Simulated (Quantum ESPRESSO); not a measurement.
# Work function of bcc Ba face by face (PBEsol, Quantum ESPRESSO)

Does the work function of Ba follow how densely a face is packed?

All values are computed: Quantum ESPRESSO 7.5, PBEsol, plane waves, scalar-relativistic unless marked; slabs or sheets with vacuum, the vacuum level from the planar mean of the electrostatic potential.

| face | atoms in the slab | top-layer atoms per Å² | work function (eV) |
| --- | --- | --- | --- |
| (100) | 6 | 0.040 | 2.41 |
| (110) | 4 | 0.056 | 2.44 |

The densest face listed is +0.03 eV against the most open one. The difference is within the scatter of thin slabs and meshes, so no order can be read.

The slabs are 1×1 cuts on the parent's lattice, 10.3 to 11.9 Å between the outer relaxed layers. Two faces can't establish a trend.

Measured cost of this study's runs, whether or not they are used above (PBEsol, Ba, cutoff 544.2 eV), on shared hosts:

| program | run | atoms | k-mesh | hardware | wall time |
| --- | --- | --- | --- | --- | --- |
| Quantum ESPRESSO's pw.x | relaxation of atoms | 6 | 6×6×1 | 4 MPI ranks of Arm Neoverse V1 | 25 min |
| Quantum ESPRESSO's pw.x | SCF | 6 | 8×8×1 | 4 MPI ranks of Arm Neoverse V1 | 3 min |
| Quantum ESPRESSO's pp.x and average.x | post-processing | 6 | 8×8×1 | 1 thread of Arm Neoverse V1 | 3.8 s |
| Quantum ESPRESSO's pw.x | relaxation of atoms | 4 | 12×12×1 | 4 MPI ranks of Intel Xeon 6975P-C (Granite Rapids) | 19 min |
| Quantum ESPRESSO's pw.x | SCF | 4 | 14×14×1 | 4 MPI ranks of Intel Xeon 6975P-C (Granite Rapids) | 4.3 min |
| Quantum ESPRESSO's pp.x and average.x | post-processing | 4 | 14×14×1 | 1 thread of Intel Xeon 6975P-C (Granite Rapids) | 4.4 s |

Each time is that of one step. Some steps read the files of earlier runs, which need not all be listed here.
